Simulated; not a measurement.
**Bands by layer and vacuum level of monolayer WSeS**

Aim: the bands that angle-resolved photoemission would see on monolayer WSeS, and the vacuum level. Spin–orbit coupling is left out of the bands unless a step names it.

Program: an electronic-structure code. Level of theory: DFT, LDA, plane-wave PAW, default files, scalar-relativistic. Results are calculated unless marked as measured.

## 1. The starting structure

Symmetry: P-3m1, No. 164, trigonal system. The conventional cell has a = 3.248 Å, b = 3.248 Å, c = 13.459 Å, α = 90.00°, β = 90.00°, γ = 120.00°. Nearest to W lie 3 S at 2.42 Å and 3 Se at 2.53 Å. Nearest to Se lie 3 W at 2.53 Å. Nearest to S lie 3 W at 2.42 Å. Farther neighbours and most contacts between anions are not listed.

## 2. The crystal that the slab is cut from

The crystal itself, as given and without relaxation, is the reference for what the surface changes.

Contents of input.yaml:

```yaml
crystal:
  lattice:
    - [3.2481130316, 0.0, 0.0]
    - [-1.6240565158, 2.8129483997, 0.0]
    - [0.0, 0.0, 13.4587627587]
  atoms:
    - { symbol: W, position: [0.6666666667, 0.3333333333, 0.74315336] }
    - { symbol: W, position: [0.3333333333, 0.6666666667, 0.25684664] }
    - { symbol: Se, position: [0.6666666667, 0.3333333333, 0.13072411] }
    - { symbol: Se, position: [0.3333333333, 0.6666666667, 0.86927589] }
    - { symbol: S, position: [0.3333333333, 0.6666666667, 0.62976207] }
    - { symbol: S, position: [0.6666666667, 0.3333333333, 0.37023793] }
kpoints:
  mp_grid: { grid: [12, 12, 2] }
scf:
  occupations: { method: fermi_dirac, width: 0.02 }
  n_extra_bands: 12
hamiltonian:
  xc: lda
  pseudopotentials: { kind: paw }
output:
  forces: true
  stress: true
  efg: { contact_densities: true }
  dos:
    projected: true
    de: 0.05
    e_range: [-30, 12]
    nscf_kmesh: { grid: [18, 18, 4] }
```

On the command line:

```bash
$ dft run input.yaml --threads 2 --pin off --max-ram 4096MiB --backend cpu --events-out ev --progress --plain --runs-dir out
```

Numbers of over 12 decimals in the logs are rounded to 6 here.

Log:

```text
scf.n_extra_bands = 12 over 36 filled bands (N_el = 72.0): the run solves 48 bands
W: output.efg is read without spin–orbit coupling, which moves field gradients at and beside such atoms by some per cent and up to a factor of two; PAW files take it under magnetization.noncollinear and magnetization.spin_orbit
Engine: dft, aarch64-unknown-linux-gnu
Pseudopotentials: kind: paw
Pseudopotential: W, paw, valence charge 14, recommended cutoff 420 eV (normal), W.paw
Pseudopotential: Se, paw, valence charge 16, recommended cutoff 420 eV (normal), Se.paw
Pseudopotential: S, paw, valence charge 6, recommended cutoff 420 eV (normal), S.paw
Functional definition: SPW92
  exchange = slater_x
  correlation = pw_c
Crystal: 6 atoms, lattice volume = 122.970 Å³
Basis set: ecut = 420 eV, 2457 PW (Γ)
Bands: 48, of which v1, the nominal top of the filled ones, is band 36 counted from 1 (35 counted from 0)
Symmetry: 12 space group operations
Space group: P-3m1 (ITA 164), of the structure as read, at distance tolerance 5.0e-5 Å
k-points: 38 of 288
Non-local potential: W, projectors of the file, l = 0: 3, l = 1: 2, l = 2: 2, l = 3: 1
Non-local potential: Se, projectors of the file, l = 0: 2, l = 1: 2, l = 2: 3, l = 3: 1
Non-local potential: S, projectors of the file, l = 0: 2, l = 1: 2, l = 2: 2
PAW form: soft (Blöchl's): semilocal exchange-correlation on the pseudo side does not see the compensation charge
PAW frozen core: W, regenerated for the run's functional, and the local potential with it (the file was generated under x = pbe(κ = 0.804, μ = 0.219515), c = pbe(β = 0.066725))
PAW frozen core: Se, regenerated for the run's functional, and the local potential with it (the file was generated under x = pbe(κ = 0.804, μ = 0.219515), c = pbe(β = 0.066725))
PAW frozen core: S, regenerated for the run's functional, and the local potential with it (the file was generated under x = pbe(κ = 0.804, μ = 0.219515), c = pbe(β = 0.066725))
PAW one-centre angular grid: W, 590 points (default); XC on 64 Gauss nodes
PAW one-centre angular grid: Se, 590 points (default); XC on 64 Gauss nodes
PAW one-centre angular grid: S, 110 points (default); XC on 64 Gauss nodes
Initial density: superposition of atomic densities (neutral atoms: chi_scale 0, normalization atom), corrected by the library's trained network
Initial wavefunctions: pseudopotential atomic-orbital guess
Functional: x = slater, c = lda
SCF iter   1: F=—  HF=-32769.713917 eV  |F-HF|=—  |Δ(HF+E_count)|=         —  Δρ=8.96e-3  dr2=3.42e-1  ethr=1.77e-3  ⟨swp⟩=6.3  Hψ=7620  notcnv=0  defer=10
preconditioner: auto → Resta (q_TF=auto, 2.495 Å⁻¹)  ε∞=5.3  [insulator: Δε(μ)=0.974 eV  Ē_g=9.725 eV  σ=0.020 eV  W_gap=1.00  n_scr=40 (ndim 8)  ℏωp=20.1 eV  f_vac=0.099  D(μ)=0.00/eV (n_scr^D=0)  ε∞_Penn≈5.3]
SCF iter   2: F=—  HF=-32769.678490 eV  |F-HF|=—  |Δ(HF+E_count)|=   3.54e-2  Δρ=3.94e-3  dr2=2.12e-2  ethr=4.75e-4  ⟨swp⟩=2.5  Hψ=2460  notcnv=0  defer=170
SCF iter   3: F=—  HF=-32769.676494 eV  |F-HF|=—  |Δ(HF+E_count)|=   2.00e-3  Δρ=2.24e-3  dr2=2.47e-3  ethr=2.95e-5  ⟨swp⟩=2.0  Hψ=2255  notcnv=0  defer=170
SCF iter   4: F=—  HF=-32769.676731 eV  |F-HF|=—  |Δ(HF+E_count)|=   2.37e-4  Δρ=5.12e-4  dr2=7.56e-4  ethr=3.43e-6  ⟨swp⟩=2.0  Hψ=2206  notcnv=0  defer=170
SCF iter   5: F=—  HF=-32769.676651 eV  |F-HF|=—  |Δ(HF+E_count)|=   8.00e-5  Δρ=1.25e-4  dr2=5.43e-5  ethr=1.05e-6  ⟨swp⟩=2.5  Hψ=2450  notcnv=0  defer=170
SCF iter   6: F=—  HF=-32769.676649 eV  |F-HF|=—  |Δ(HF+E_count)|=   2.59e-6  Δρ=4.50e-5  dr2=6.10e-6  ethr=7.54e-8  ⟨swp⟩=2.1  Hψ=2011  notcnv=0  defer=170
SCF iter   7: F=—  HF=-32769.676649 eV  |F-HF|=—  |Δ(HF+E_count)|=   6.94e-7  Δρ=1.47e-5  dr2=5.61e-7  ethr=8.47e-9  ⟨swp⟩=2.0  Hψ=2087  notcnv=0  defer=170
SCF iter   8: F=-32769.676649 eV  HF=-32769.676649 eV  |F-HF|=2.08e-9  |Δ(HF+E_count)|=   1.22e-7  Δρ=2.47e-6  dr2=9.86e-9  ethr=1.39e-10  ⟨swp⟩=11.6  Hψ=7961  notcnv=0
SCF 1 converged in 8 iterations: F = -32769.676649 eV  dr2 = 9.86e-9
  greatest PAW one-centre occupation: 1.000 electrons in one spin orbital (limit 2), on the W atom at site 1 (counted from 0), in its partial waves of l = 0
NSCF: frozen V_eff on 138 k-points
SCF converged after 8 iterations
Free energy (F): -32769.676649 eV
Harris-Foulkes:  -32769.676649 eV  (|F-HF|=2.08e-9)
Internal energy: -32769.676649 eV  (E = F + TS)
E sigma→0 (E₀):  -32769.676649 eV
Fermi energy:    11.271977 eV
--- Per-component energies (eV) ---
  E_band       = -1153.366320
  E_kinetic    = 1356.349711
  E_local      = -10527.573891  (includes V_loc(G=0)·N_el)
  E_nonlocal   = -1105.835590
  E_hartree    = 4910.652528
  E_xc         = -931.080439
  E_vxc        = -852.036930  (∫ρ·V_xc dr)
  E_paw        = -21411.295577  (= ΣΔE_a)
  E_vpaw       = 154.428891  (= ΣTr[D̂ρ^β])
  E_aug_tail   = -0.001375  (compensation charges beyond the density's cutoff)
  E_ewald      = -5066.199442
  E_core_change = 5.307425  (= ΣΔE_core)
  E_smearing   = -0.000000  (= −TS)
  E_closure    = 0.000000  (closes the sum)
  Σ components = -32769.676649   (vs F -32769.676649, Δ=0.00e0)
--- Forces (eV/Å), atoms counted from 1 ---
  atom   1  W      0.00000000    -0.00000000    -0.02573726
  atom   2  W     -0.00000000     0.00000000     0.02573726
  atom   3  Se     0.00000000    -0.00000000     0.31108911
  atom   4  Se    -0.00000000     0.00000000    -0.31108911
  atom   5  S      0.00000000     0.00000000     0.33911623
  atom   6  S     -0.00000000    -0.00000000    -0.33911623
  max |Σ_I F_I| component: 2.31e-18 eV/Å
--- Stress (GPa, compression-positive) ---
       -5.884363       0.000000      -0.000000
        0.000000      -5.884363       0.000000
       -0.000000       0.000000      -4.257595
  P = ⅓ Tr σ = -5.3421 GPa (-53.421 kbar)
--- PAW observables at the nuclei: V_zz in 10²¹ V/m², potentials from the cell's mean, atoms counted from 1 ---
  atom   1  W  V_zz =   -17.382526   η = 0.0000   by run symmetry: allowed
            electrostatic potential = -14805.303707 V   contact ρ = 8788633.220499 e/Å³
  atom   2  W  V_zz =   -17.382526   η = 0.0000   by run symmetry: allowed
            electrostatic potential = -14805.303707 V   contact ρ = 8788633.220499 e/Å³
  atom   3  Se V_zz =    -8.077238   η = 0.0000   by run symmetry: allowed
            electrostatic potential = -4713.626347 V   contact ρ = 261631.356523 e/Å³
  atom   4  Se V_zz =    -8.077238   η = 0.0000   by run symmetry: allowed
            electrostatic potential = -4713.626347 V   contact ρ = 261631.356523 e/Å³
  atom   5  S  V_zz =    -5.104516   η = 0.0000   by run symmetry: allowed
            electrostatic potential = -1637.892552 V   contact ρ = 19606.886444 e/Å³
  atom   6  S  V_zz =    -5.104516   η = 0.0000   by run symmetry: allowed
            electrostatic potential = -1637.892552 V   contact ρ = 19606.886444 e/Å³
--- Band table (eV; the first three rows and the last of 38) ---
  k-point 0: bands = [... 32 lower, 9.0088, 9.0512, 9.8976, 10.7681, 13.2311, 13.2311, 13.2448, 13.2448, ... 8 higher]
  k-point 1: bands = [... 32 lower, 9.0018, 9.0018, 10.2884, 10.6553, 13.2292, 13.2292, 13.2445, 13.2445, ... 8 higher]
  k-point 2: bands = [... 32 lower, 8.9344, 9.3937, 9.9110, 10.6180, 13.0226, 13.0770, 13.1237, 13.2609, ... 8 higher]
  k-point 37: bands = [... 32 lower, 8.0465, 8.0465, 10.2560, 10.3175, 11.9613, 11.9613, 13.3102, 13.4259, ... 8 higher]
```

Elapsed: 25 s, on 2 threads of Arm Neoverse V2, shared host; peak memory 0.63 GiB; 49 s of CPU time.

Reading the cycles: dr2 is the Hartree energy of the density residual (eV), the measure of convergence; HF is the Harris–Foulkes estimate of the energy, which meets the free energy F at convergence.

Numbers from this step:

| Property | Result |
| --- | --- |
| free energy | -32769.6766 eV |
| Fermi energy | 11.27 eV |
| symmetry operations | 12 |
| pressure | -5.342 GPa |
| gap on the k-mesh | 1.044 eV |
| zero of energy | valence-band maximum |
| share of occupied states in no projected shell | 0.0117 of the occupied states in the window |

This run's widths, added to any smearing of the DOS itself: Gaussian 0.2 eV, Lorentzian 0.1 eV plus 0.08 an eV of depth. Intensity against binding energy, zero at the valence-band maximum; values in % of the maximum within 13 eV:

| binding energy (eV) | 40.8 eV | 100 eV | 1486.7 eV | 5950 eV |
| --- | --- | --- | --- | --- |
| -1 | 1.42 | 1.80 | 1.76 | 1.76 |
| 0 | 6.24 | 6.58 | 6.64 | 6.63 |
| 1 | 91.9 | 78.1 | 90.8 | 91.2 |
| 2 | 58.4 | 81.2 | 80.0 | 74.6 |
| 3 | 50.3 | 68.2 | 59.4 | 55.9 |
| 4 | 50.2 | 77.7 | 64.0 | 60.1 |
| 5 | 39.0 | 64.5 | 54.5 | 53.4 |
| 6 | 39.1 | 58.9 | 52.6 | 51.5 |
| 7 | 8.83 | 14.9 | 13.3 | 13.4 |
| 8 | 2.46 | 4.38 | 3.99 | 4.35 |
| 9 | 1.53 | 3.16 | 2.98 | 3.59 |
| 10 | 1.44 | 3.58 | 3.49 | 4.55 |
| 11 | 2.13 | 6.11 | 6.03 | 8.19 |
| 12 | 5.95 | 18.1 | 17.7 | 24.0 |
| 13 | 18.0 | 58.2 | 58.5 | 82.5 |
| 14 | 7.84 | 30.7 | 33.2 | 51.3 |
| 15 | 2.89 | 12.7 | 14.1 | 22.8 |
| 16 | 1.20 | 4.69 | 5.10 | 7.98 |

Maxima picked by a test of local sharpness, so broad peaks and shoulders can be missing; peaks within 0.45 eV of a curve's cut are left out. Valence peaks, by row:

```
photon energy (eV)  binding energy (eV)  height (% of the maximum within 13 eV)  main shell  its share (%)
              40.8                12.99                                    18.1        W 5d          61.78
              40.8                5.745                                   42.68        W 5d           84.5
              40.8                4.595                                   52.74        W 5d          83.54
              40.8                3.645                                   67.48        W 5d           86.1
              40.8                2.295                                   65.29        W 5d          82.18
              40.8                1.145                                     100        W 5d          94.63
               100                13.04                                   58.64        S 3s          58.48
               100                5.745                                   63.89        S 3p          54.51
               100                4.645                                   84.24        S 3p          55.05
               100                3.695                                   99.99        S 3p          58.17
               100                2.395                                     100        S 3p          54.12
               100                1.145                                   88.21        W 5d          55.49
              1487                13.09                                   59.54       Se 4s          40.96
              1487                5.795                                   56.21        W 5d          55.33
              1487                4.595                                   71.01        W 5d          53.55
              1487                3.695                                   82.49        W 5d          60.57
              1487                2.345                                   91.53        W 5d          50.24
              1487                1.145                                     100        W 5d          81.67
              5950                13.14                                   85.38       Se 4s          55.77
              5950                5.795                                   54.58        W 5d          59.79
              5950                4.645                                   69.21        W 5d          57.22
              5950                3.695                                   76.78        W 5d          68.27
              5950                2.345                                   84.78        W 5d          56.91
              5950                1.145                                     100        W 5d          85.68
```

Recipe: projected DOS times atomic cross section and asymmetry factor (linear light, 54.7° from the polarisation), occupied states only, Fermi edge at 20 K, a Lorentzian width of 0.1 eV growing by 0.08 eV per eV of binding energy, and a resolution of 0.2 eV. Curves are cut 10 eV under the photon energy, above any shell that the free atom's threshold puts out of reach, or at the lower edge of the window: 16.8 eV at 40.8 eV, 16.8 eV at 100 eV, 16.8 eV at 1486.7 eV and 16.8 eV at 5950 eV. Matrix elements of the solid and inelastic losses aren't modelled, nor non-dipole terms, which matter above 3 keV.

How the area divides among the shells (%):

```csv
shell,40.8 eV,100 eV,1486.7 eV,5950 eV
W 6s,0.1,0.4,1.0,2.5
W 5d,83.6,27.3,48.1,46.2
Se 4s,1.3,8.6,12.9,22.6
Se 4p,5.8,8.3,19.2,14.9
S 3s,3.5,15.0,11.4,11.3
S 3p,5.6,40.3,7.2,2.1
```

Cross sections used, in Mb an electron:

```csv
shell,40.8 eV,100 eV,1486.7 eV,5950 eV
W 6s,0.013,0.0091,2.4e-4,2.2e-5
W 5d,1.7,0.074,0.0015,4.8e-5
Se 4s,0.075,0.065,0.0011,6.6e-5
Se 4p,0.14,0.027,6.9e-4,1.9e-5
S 3s,0.21,0.12,9.8e-4,3.4e-5
S 3p,0.14,0.13,2.5e-4,2.5e-6
```

At this lattice the functional leaves a pressure of -5.3 GPa, which narrows the bands against the functional's own equilibrium.

(Continued in part 2 of 4.)

[Logs are printed without paths, hosts, clocks, repeated set-up lines and the standing remarks that a program may print on its own settings, such as how far it seeks lower states.]

[Hosts, paths, dates, database ids (printed as entryN), source tags and the programs' standing remarks are cut or masked in the printed files.]

[Maps of the electrostatic potential energy from the program leave out the sawtooth potential of an applied field or a dipole correction, so their vacuum need not be flat; work functions include it.]
